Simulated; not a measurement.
# Ta3P (P4_2/n): relaxation for a chemical potential

A reference phase for chemical potentials: Ta3P (P4_2/n).

Calculated with an electronic-structure code; plane-wave PAW DFT, r2SCAN; relaxation of a reference phase for chemical potentials; PAW set soft_1.

## 1. Starting point

Symmetry: P4_2/n, No. 86, tetragonal system. The conventional cell has a = 10.149 Å, b = 10.149 Å, c = 5.049 Å, α = 90.00°, β = 90.00°, γ = 90.00°. Nearest to Ta lie 2 P at 2.56 to 2.59 Å and 1 Ta at 2.66 Å. Ta has 4 P at 2.55 to 2.62 Å and 1 Ta at 2.83 Å nearest. Nearest to Ta lie 3 P at 2.54 to 2.99 Å and 7 Ta at 2.83 to 3.01 Å. P has 9 Ta at 2.54 to 2.99 Å nearest. Farther neighbours are not listed.

## 2. Reference phase

Lattice and positions are set free, within the symmetry that the program keeps.

File r2scan/input.yaml:

```yaml
crystal:
  lattice:
    - [10.1491171, 0.0, 0.0]
    - [0.0, 10.1491171, 0.0]
    - [0.0, 0.0, 5.0486932]
  atoms:
    - { symbol: Ta, position: [0.91146606, 0.40343694, 0.4822343] }
    - { symbol: Ta, position: [0.09656306, 0.41146606, 0.9822343] }
    - { symbol: Ta, position: [0.90343694, 0.58853394, 0.9822343] }
    - { symbol: Ta, position: [0.08853394, 0.59656306, 0.4822343] }
    - { symbol: Ta, position: [0.58853394, 0.09656306, 0.0177657] }
    - { symbol: Ta, position: [0.40343694, 0.08853394, 0.5177657] }
    - { symbol: Ta, position: [0.59656306, 0.91146606, 0.5177657] }
    - { symbol: Ta, position: [0.41146606, 0.90343694, 0.0177657] }
    - { symbol: Ta, position: [0.85470819, 0.00934475, 0.26188447] }
    - { symbol: Ta, position: [0.49065525, 0.35470819, 0.76188447] }
    - { symbol: Ta, position: [0.50934475, 0.64529181, 0.76188447] }
    - { symbol: Ta, position: [0.14529181, 0.99065525, 0.26188447] }
    - { symbol: Ta, position: [0.64529181, 0.49065525, 0.23811553] }
    - { symbol: Ta, position: [0.00934475, 0.14529181, 0.73811553] }
    - { symbol: Ta, position: [0.99065525, 0.85470819, 0.73811553] }
    - { symbol: Ta, position: [0.35470819, 0.50934475, 0.23811553] }
    - { symbol: Ta, position: [0.80745296, 0.29035518, 0.99242514] }
    - { symbol: Ta, position: [0.20964482, 0.30745296, 0.49242514] }
    - { symbol: Ta, position: [0.79035518, 0.69254704, 0.49242514] }
    - { symbol: Ta, position: [0.19254704, 0.70964482, 0.99242514] }
    - { symbol: Ta, position: [0.69254704, 0.20964482, 0.50757486] }
    - { symbol: Ta, position: [0.29035518, 0.19254704, 0.00757486] }
    - { symbol: Ta, position: [0.70964482, 0.80745296, 0.00757486] }
    - { symbol: Ta, position: [0.30745296, 0.79035518, 0.50757486] }
    - { symbol: P, position: [0.79259169, 0.01883751, 0.7654658] }
    - { symbol: P, position: [0.48116249, 0.29259169, 0.2654658] }
    - { symbol: P, position: [0.51883751, 0.70740831, 0.2654658] }
    - { symbol: P, position: [0.20740831, 0.98116249, 0.7654658] }
    - { symbol: P, position: [0.70740831, 0.48116249, 0.7345342] }
    - { symbol: P, position: [0.01883751, 0.20740831, 0.2345342] }
    - { symbol: P, position: [0.98116249, 0.79259169, 0.2345342] }
    - { symbol: P, position: [0.29259169, 0.51883751, 0.7345342] }
basis:
  ecutwfc: 500
  xc_grid: 2
hamiltonian:
  xc: r2scan
  pseudopotentials: { kind: paw, paw: { folder: soft_1 } }
kpoints:
  mp_grid: { grid: [4, 4, 8] }
scf:
  occupations: { method: fermi_dirac, width: 0.05 }
  max_iter: 150
output:
  forces: true
  stress: true
relax:
  f_tol: 0.01
  max_steps: 60
  cell: {}
checkpoint:
  write: "../r2scan.run"
  compress: false
  write_wavefunctions: false
  write_every: 100000
```

The run is started by

```
> dft run input.yaml --threads 4 --pin off --max-ram 6594MiB --backend cpu --events-out ev --progress --plain --runs-dir out
```

Numbers of over 12 decimals in the logs are rounded to 6 here.

The program printed:

```text
[... repeated set-up lines and file paths are left out, and long positions are rounded to six places ...]
Engine: dft, aarch64-unknown-linux-gnu
Pseudopotentials: kind: paw
Pseudopotential: Ta, paw, valence charge 13, recommended cutoff 500 eV (meta_gga), soft_1/Ta.paw
Pseudopotential: P, paw, valence charge 5, recommended cutoff 500 eV (meta_gga), soft_1/P.paw
Functional definition: r2SCAN
  parameter k0 = 0.174
  parameter k1 = 0.065
  parameter a1 = 4.9479
  exchange = r2scan_x(k0 = k0, k1 = k1, a1 = a1)
  correlation = r2scan_c
Crystal: 32 atoms, lattice volume = 520.039 Å³
Basis set: ecut = 500 eV, 13223 PW (Γ), exchange–correlation on 150×150×80 points (8 copies of the dense FFT grid, shifted against one another)
Bands: 212, of which v1, the nominal top of the filled ones, is band 176 counted from 1 (175 counted from 0)
Symmetry: 8 space group operations
Space group: P42/n (ITA 86), of the structure as read, at distance tolerance 8.0e-5 Å
k-points: 30 of 128
Non-local potential: Ta, projectors of the file, l = 0: 3, l = 1: 2, l = 2: 2, l = 3: 1
Non-local potential: P, projectors of the file, l = 0: 2, l = 1: 2, l = 2: 1
PAW form: soft (Blöchl's): semilocal exchange-correlation on the pseudo side does not see the compensation charge
PAW frozen core: Ta, regenerated for the run's functional (the file was generated under x = pbe(κ = 0.804, μ = 0.219515), c = pbe(β = 0.066725))
PAW frozen core: P, regenerated for the run's functional (the file was generated under x = pbe(κ = 0.804, μ = 0.219515), c = pbe(β = 0.066725))
PAW one-centre angular grid: Ta, 590 points (default); XC on 160 Gauss nodes
PAW one-centre angular grid: P, 302 points (default); XC on 160 Gauss nodes
Initial density: superposition of atomic densities (chi_scale 0.1, normalization cell, long waves kept (reshape's long-wave potential 0.08 eV rms))
Initial wavefunctions: pseudopotential atomic-orbital guess
Functional: x = r2scan, c = r2scan; τ floored in thin density (d = 2e-4 eV/Å³)
SCF iter   1: F=—  HF=-244782.738904 eV  |F-HF|=—  |Δ(HF+E_count)|=         —  Δρ=4.99e-2  dr2=4.69e1  dr2_τ=9.06e-1  ethr=3.10e-3  ⟨swp⟩=6.5  Hψ=25720  notcnv=0  defer=218
preconditioner: auto → Kerker (q_TF=auto, 2.556 Å⁻¹)  [metal: Δε(μ)=0.006 eV  Ē_g=6.197 eV  σ=0.050 eV  W_gap=0.03  n_scr=148 (ndim 8)  ℏωp=20.6 eV  f_vac=0.000  D(μ)=15.33/eV (n_scr^D=102)]
SCF iter   2: F=—  HF=-244779.899339 eV  |F-HF|=—  |Δ(HF+E_count)|=    2.84e0  Δρ=3.05e-2  dr2=1.16e1  dr2_τ=4.11e-1  ethr=3.10e-3  ⟨swp⟩=2.6  Hψ=9598  notcnv=0  defer=541
SCF iter   3: F=—  HF=-244779.037176 eV  |F-HF|=—  |Δ(HF+E_count)|=   8.62e-1  Δρ=7.95e-3  dr2=1.33e0  dr2_τ=1.53e-1  ethr=3.10e-3  ⟨swp⟩=2.6  Hψ=8621  notcnv=0  defer=541
SCF iter   4: F=—  HF=-244778.915412 eV  |F-HF|=—  |Δ(HF+E_count)|=   1.22e-1  Δρ=1.72e-3  dr2=1.63e-2  dr2_τ=1.04e-3  ethr=3.77e-4  ⟨swp⟩=3.0  Hψ=9464  notcnv=0  defer=530
SCF iter   5: F=—  HF=-244778.914039 eV  |F-HF|=—  |Δ(HF+E_count)|=   1.37e-3  Δρ=4.40e-4  dr2=5.16e-3  dr2_τ=3.42e-4  ethr=4.62e-6  ⟨swp⟩=2.0  Hψ=10123  notcnv=0  defer=530
SCF iter   6: F=—  HF=-244778.913597 eV  |F-HF|=—  |Δ(HF+E_count)|=   4.42e-4  Δρ=1.22e-4  dr2=1.65e-4  dr2_τ=4.68e-5  ethr=1.47e-6  ⟨swp⟩=2.0  Hψ=7495  notcnv=0  defer=530
SCF iter   7: F=—  HF=-244778.913583 eV  |F-HF|=—  |Δ(HF+E_count)|=   1.44e-5  Δρ=4.49e-5  dr2=2.01e-5  dr2_τ=4.56e-6  ethr=4.69e-8  ⟨swp⟩=2.0  Hψ=8050  notcnv=0  defer=530
SCF iter   8: F=—  HF=-244778.912351 eV  |F-HF|=—  |Δ(HF+E_count)|=   1.23e-3  Δρ=1.32e-5  dr2=1.09e-6  dr2_τ=1.37e-7  ethr=5.70e-9  ⟨swp⟩=2.0  Hψ=7783  notcnv=0  defer=530
SCF iter   9: F=-244778.912351 eV  HF=-244778.912351 eV  |F-HF|=1.89e-9  |Δ(HF+E_count)|=   2.71e-7  Δρ=3.42e-6  dr2=7.44e-8  dr2_τ=3.08e-9  ethr=2.84e-11  ⟨swp⟩=5.0  Hψ=21268  notcnv=0
SCF 1 converged in 9 iterations: F = -244778.912351 eV  dr2 = 7.44e-8
  greatest PAW one-centre occupation: 0.999 electrons in one spin orbital (limit 2), on the Ta atom at site 7 (counted from 0), in its partial waves of l = 0
relax step   1: F+E_penalty+E_count = -244778.91235116 eV  Δ(F+E_penalty+E_count) = +0.000e0 eV  max|allowed force component| = 2.794e-2 eV/Å  Δτ_max = 0.0000 Å  P = -0.344 GPa  Ω = 520.039 Å³  (9 SCF iters, dr2 threshold 1.00e-7 eV, accepted)
[... the SCF cycles and remarks between the steps are left out from here to the last step ...]
relax step   2: F+E_penalty+E_count = -244778.91557031 eV  Δ(F+E_penalty+E_count) = -3.219e-3 eV  max|allowed force component| = 5.911e-2 eV/Å  Δτ_max = 0.0146 Å  P = +0.624 GPa  Ω = 517.857 Å³  energy of the carried Pulay correction = +4.418e-4 eV  (7 SCF iters, dr2 threshold 5.56e-7 eV, accepted)
relax step   3: F+E_penalty+E_count = -244778.92227141 eV  Δ(F+E_penalty+E_count) = -6.701e-3 eV  max|allowed force component| = 5.670e-2 eV/Å  Δτ_max = 0.0092 Å  P = +0.142 GPa  Ω = 519.017 Å³  energy of the carried Pulay correction = +2.067e-4 eV  (6 SCF iters, dr2 threshold 9.73e-7 eV, accepted)
relax step   4: F+E_penalty+E_count = -244778.93093093 eV  Δ(F+E_penalty+E_count) = -8.660e-3 eV  max|allowed force component| = 4.203e-2 eV/Å  Δτ_max = 0.0744 Å  P = -0.119 GPa  Ω = 519.901 Å³  energy of the carried Pulay correction = +2.787e-5 eV  (9 SCF iters, dr2 threshold 2.01e-7 eV, accepted)
relax step   5: F+E_penalty+E_count = -244778.93335717 eV  Δ(F+E_penalty+E_count) = -2.426e-3 eV  max|allowed force component| = 1.390e-2 eV/Å  Δτ_max = 0.0074 Å  P = -0.023 GPa  Ω = 519.628 Å³  energy of the carried Pulay correction = +8.301e-5 eV  (6 SCF iters, dr2 threshold 3.30e-7 eV, accepted)
relax step   6: F+E_penalty+E_count = -244778.93360248 eV  Δ(F+E_penalty+E_count) = -2.453e-4 eV  max|allowed force component| = 8.821e-4 eV/Å  Δτ_max = 0.0011 Å  P = +0.002 GPa  Ω = 519.591 Å³  energy of the carried Pulay correction = +9.045e-5 eV  (6 SCF iters, dr2 threshold 6.47e-8 eV, accepted)
Initial wavefunctions: pseudopotential atomic-orbital guess (no wavefunctions were taken with the density)
iter 1 solved again at ethr=2.63e-7 eV; its pass at ethr=3.10e-3 eV (dr2=9.26e-4 eV) is discarded
SCF iter   1: F=—  HF=-244778.934764 eV  |F-HF|=—  |Δ(HF+E_count)|=         —  Δρ=4.71e-5  dr2=2.34e-7  dr2_τ=3.75e-7  ethr=2.63e-7  ⟨swp⟩=3.9  Hψ=43676  notcnv=0
eigensolver tolerance schedule: the retry pair's looser diagonalisation over-reported the residual by 3954.68 of it (diagonalisation noise at 0.51 of the residual, at the tolerance the schedule requests for it); [...]
SCF iter   2: F=—  HF=-244778.933519 eV  |F-HF|=—  |Δ(HF+E_count)|=   1.25e-3  Δρ=2.39e-5  dr2=6.44e-8  dr2_τ=7.24e-7  ethr=6.65e-11  ⟨swp⟩=3.2  Hψ=13904  notcnv=0
SCF iter   3: F=—  HF=-244778.933532 eV  |F-HF|=—  |Δ(HF+E_count)|=   1.28e-5  Δρ=8.37e-7  dr2=1.08e-9  dr2_τ=1.65e-9  ethr=1.83e-11  ⟨swp⟩=2.1  Hψ=9096  notcnv=0
SCF iter   4: F=-244778.933532 eV  HF=-244778.933532 eV  |F-HF|=2.91e-11  |Δ(HF+E_count)|=   7.89e-9  Δρ=2.91e-7  dr2=2.52e-10  dr2_τ=3.23e-11  ethr=1.00e-12  ⟨swp⟩=4.0  Hψ=19285  notcnv=0
SCF 7 converged in 4 iterations: F = -244778.933532 eV  dr2 = 2.52e-10
relax step   7: F+E_penalty+E_count = -244778.93353203 eV  Δ(F+E_penalty+E_count) = +7.046e-5 eV  max|allowed force component| = 8.861e-4 eV/Å  Δτ_max = 0.0000 Å  P = +0.001 GPa  Ω = 519.591 Å³  stress off target by 3.96e-3 GPa  SCF on the basis re-selected at this cell (its energy is not comparable with the rows above)  (4 SCF iters)
basis re-selected at this cell: Δ(F+E_penalty+E_count) = +7.046e-5 eV, ΔP = -0.000 GPa vs the last step (what re-selecting the basis moved, of the pressure what is left beyond the Pulay correction that the steps carried, after the strain that the cell walked [...]
SCF converged after 4 iterations
Free energy (F): -244778.933532 eV
Harris-Foulkes:  -244778.933532 eV  (|F-HF|=2.91e-11)
Internal energy: -244778.801706 eV  (E = F + TS)
E sigma→0 (E₀):  -244778.867619 eV
Entropy (-TS):   -0.131826 eV (-4.120 meV/atom)
Fermi energy:    18.458394 eV
--- Per-component energies (eV) ---
  E_band       = -2623.139438
  E_kinetic    = 10060.868753
  E_local      = -13954.292291  (includes V_loc(G=0)·N_el)
  E_nonlocal   = -10.157391
  E_hartree    = 5155.969474
  E_xc         = -7904.773031
  E_vxc        = -6800.487067  (∫ρ·V_xc dr)
  E_paw        = -204517.233306  (= ΣΔE_a)
  E_vpaw       = -2567.076459  (= ΣTr[D̂ρ^β])
  E_aug_tail   = 0.001363  (compensation charges beyond the density's cutoff)
  E_vtau       = 336.065283  (kinetic-family band-sum trace: ∫τ·v_τ [+ j·A + Jᵃ·Aᵃ] dr)
  E_ewald      = -33590.301633
  E_core_change = -18.883644  (= ΣΔE_core)
  E_smearing   = -0.131826  (= −TS)
  E_closure    = 0.000000  (closes the sum)
  Σ components = -244778.933532   (vs F -244778.933532, Δ=0.00e0)
--- Forces (eV/Å), atoms counted from 1 ---
  atom   1  Ta    -0.00003553     0.00008826     0.00042454
  atom   2  Ta    -0.00008826    -0.00003553     0.00042454
  atom   3  Ta     0.00008826     0.00003553     0.00042454
  atom   4  Ta     0.00003553    -0.00008826     0.00042454
  atom   5  Ta     0.00003553    -0.00008826    -0.00042454
  atom   6  Ta     0.00008826     0.00003553    -0.00042454
  atom   7  Ta    -0.00008826    -0.00003553    -0.00042454
  atom   8  Ta    -0.00003553     0.00008826    -0.00042454
  atom   9  Ta    -0.00028276    -0.00075469    -0.00087417
  atom  10  Ta     0.00075469    -0.00028276    -0.00087417
  atom  11  Ta    -0.00075469     0.00028276    -0.00087417
  atom  12  Ta     0.00028276     0.00075469    -0.00087417
  atom  13  Ta     0.00028276     0.00075469     0.00087417
  atom  14  Ta    -0.00075469     0.00028276     0.00087417
  atom  15  Ta     0.00075469    -0.00028276     0.00087417
  atom  16  Ta    -0.00028276    -0.00075469     0.00087417
  atom  17  Ta     0.00008524    -0.00088611     0.00035059
  atom  18  Ta     0.00088611     0.00008524     0.00035059
  atom  19  Ta    -0.00088611    -0.00008524     0.00035059
  atom  20  Ta    -0.00008524     0.00088611     0.00035059
  atom  21  Ta    -0.00008524     0.00088611    -0.00035059
  atom  22  Ta    -0.00088611    -0.00008524    -0.00035059
  atom  23  Ta     0.00088611     0.00008524    -0.00035059
  atom  24  Ta     0.00008524    -0.00088611    -0.00035059
  atom  25  P     -0.00025642     0.00026323     0.00076670
  atom  26  P     -0.00026323    -0.00025642     0.00076670
  atom  27  P      0.00026323     0.00025642     0.00076670
  atom  28  P      0.00025642    -0.00026323     0.00076670
  atom  29  P      0.00025642    -0.00026323    -0.00076670
  atom  30  P      0.00026323     0.00025642    -0.00076670
  atom  31  P     -0.00026323    -0.00025642    -0.00076670
  atom  32  P     -0.00025642     0.00026323    -0.00076670
  max |Σ_I F_I| component: 6.83e-18 eV/Å
--- Stress (GPa, compression-positive) ---
        0.000008       0.000001       0.000000
       -0.000001       0.000008       0.000000
        0.000000       0.000000       0.003963
  P = ⅓ Tr σ = 0.0013 GPa (0.013 kbar)
--- Relaxed structure (6 steps of the walk, 6 accepted, 1 SCFs on fresh bases) ---
  F+E_penalty+E_count = -244778.93353203 eV   max|allowed force component| = 8.861e-4 eV/Å   (the final SCF, on the basis selected at the relaxed cell)
  cell:  # Å, volume = 519.5911 Å³
    - [10.167649, 0, 0.0]
    - [0, 10.167649, 0.0]
    - [0.0, 0.0, 5.025979]
  atoms:
    - { symbol: Ta, position: [0.909410, 0.405495, 0.491417] }
    - { symbol: Ta, position: [0.094505, 0.409410, 0.991417] }
    - { symbol: Ta, position: [0.905495, 0.590590, 0.991417] }
    - { symbol: Ta, position: [0.090590, 0.594505, 0.491417] }
    - { symbol: Ta, position: [0.590590, 0.094505, 0.008583] }
    - { symbol: Ta, position: [0.405495, 0.090590, 0.508583] }
    - { symbol: Ta, position: [0.594505, 0.909410, 0.508583] }
    - { symbol: Ta, position: [0.409410, 0.905495, 0.008583] }
    - { symbol: Ta, position: [0.854420, 0.004338, 0.255820] }
    - { symbol: Ta, position: [0.495662, 0.354420, 0.755820] }
    - { symbol: Ta, position: [0.504338, 0.645580, 0.755820] }
    - { symbol: Ta, position: [0.145580, 0.995662, 0.255820] }
    - { symbol: Ta, position: [0.645580, 0.495662, 0.244180] }
    - { symbol: Ta, position: [0.004338, 0.145580, 0.744180] }
    - { symbol: Ta, position: [0.995662, 0.854420, 0.744180] }
    - { symbol: Ta, position: [0.354420, 0.504338, 0.244180] }
    - { symbol: Ta, position: [0.803217, 0.294690, 0.996287] }
    - { symbol: Ta, position: [0.205310, 0.303217, 0.496287] }
    - { symbol: Ta, position: [0.794690, 0.696783, 0.496287] }
    - { symbol: Ta, position: [0.196783, 0.705310, 0.996287] }
    - { symbol: Ta, position: [0.696783, 0.205310, 0.503713] }
    - { symbol: Ta, position: [0.294690, 0.196783, 0.003713] }
    - { symbol: Ta, position: [0.705310, 0.803217, 0.003713] }
    - { symbol: Ta, position: [0.303217, 0.794690, 0.503713] }
    - { symbol: P, position: [0.792466, 0.009326, 0.757458] }
    - { symbol: P, position: [0.490674, 0.292466, 0.257458] }
    - { symbol: P, position: [0.509326, 0.707534, 0.257458] }
    - { symbol: P, position: [0.207534, 0.990674, 0.757458] }
    - { symbol: P, position: [0.707534, 0.490674, 0.742542] }
    - { symbol: P, position: [0.009326, 0.207534, 0.242542] }
    - { symbol: P, position: [0.990674, 0.792466, 0.242542] }
    - { symbol: P, position: [0.292466, 0.509326, 0.742542] }
```

The job ended after 15 min (4 threads of Arm Neoverse V1, shared host; peak memory 4.8 GiB).

Step by step:

```
step  energy less that of the first step (eV)  largest force component (eV/Å)  pressure (GPa)  volume (Å³)
   1                                   0.0000                          0.0279           -0.34       520.04
   2                                  -0.0032                          0.0591            0.62       517.86
   3                                  -0.0099                          0.0567            0.14       519.02
   4                                  -0.0186                          0.0420           -0.12       519.90
   5                                  -0.0210                          0.0139           -0.02       519.63
   6                                  -0.0213                          0.0009            0.00       519.59
  7*                                  -0.0212                          0.0009            0.00       519.59
```

Relaxation steps marked * repeat the geometry before them on a plane-wave basis chosen anew for their cell, so energy and pressure can jump there.

The run keeps the 8 symmetry operations that it works with, so distortions that break them were not tested.

```
conventional cell, symmetrised  before   after  change
                         a (Å)  10.149  10.168  +0.2 %
                         b (Å)  10.149  10.168  +0.2 %
                         c (Å)   5.049   5.026  -0.4 %
              volume (Å³/atom)   16.25   16.24  -0.1 %
```

The atoms that moved most (Å, as changes of fractional coordinates times the final cell):

```
atom      dx      dy      dz  length
 P27  -0.097   0.001  -0.040   0.105
 P25  -0.001  -0.097  -0.040   0.105
 P26   0.097  -0.001  -0.040   0.105
 P30  -0.097   0.001   0.040   0.105
 P32  -0.001  -0.097   0.040   0.105
 P29   0.001   0.097   0.040   0.105
 P28   0.001   0.097  -0.040   0.105
 P31   0.097  -0.001   0.040   0.105
```

Final coordinates:

```
Ta P
1.0
    10.16765    0.00000    0.00000
     0.00000   10.16765    0.00000
     0.00000    0.00000    5.02598
Ta P
24 8
Direct
  0.90941 0.40549 0.49142
  0.09451 0.40941 0.99142
  0.90549 0.59059 0.99142
  0.09059 0.59451 0.49142
  0.59059 0.09451 0.00858
  0.40549 0.09059 0.50858
  0.59451 0.90941 0.50858
  0.40941 0.90549 0.00858
  0.85442 0.00434 0.25582
  0.49566 0.35442 0.75582
  0.50434 0.64558 0.75582
  0.14558 0.99566 0.25582
  0.64558 0.49566 0.24418
  0.00434 0.14558 0.74418
  0.99566 0.85442 0.74418
  0.35442 0.50434 0.24418
  0.80322 0.29469 0.99629
  0.20531 0.30322 0.49629
  0.79469 0.69678 0.49629
  0.19678 0.70531 0.99629
  0.69678 0.20531 0.50371
  0.29469 0.19678 0.00371
  0.70531 0.80322 0.00371
  0.30322 0.79469 0.50371
  0.79247 0.00933 0.75746
  0.49067 0.29247 0.25746
  0.50933 0.70753 0.25746
  0.20753 0.99067 0.75746
  0.70753 0.49067 0.74254
  0.00933 0.20753 0.24254
  0.99067 0.79247 0.24254
  0.29247 0.50933 0.74254
```

Numbers from this step:

| Item | Value |
| --- | --- |
| energy per atom on the program's zero | -7649.3396 eV |

The relaxation ends with a largest force component of 8.9e-4 eV/Å and a pressure of 0.00 GPa.

## 3. Summary of results

| Item | Value |
| --- | --- |
| formation energy from Ta (bcc) and P (black phosphorus) | -0.670 eV/atom |
| volume per atom, start and end | 16.25 and 16.24 Å³ |
| cell vectors at the end, lengths | 10.168, 10.168, 5.026 Å |

In words: The cell shrank by 0.1 % in volume. From the first step to the last the energy fell by 0.021 eV, across changes of basis, and the largest move was 0.10 Å (P27 and 7 other atoms alike). The energy per atom is on the program's own zero and has a meaning only in differences between runs alike.

[Logs are printed without paths, hosts, clocks, repeated set-up lines and the standing remarks that a program may print on its own settings, such as how far it seeks lower states.]

[Elemental Th, Pa, Ac and Ra were run at their measured lattice, without relaxation.]

[Hosts, paths, dates, database ids (printed as entryN), source tags and the programs' standing remarks are cut or masked in the printed files.]
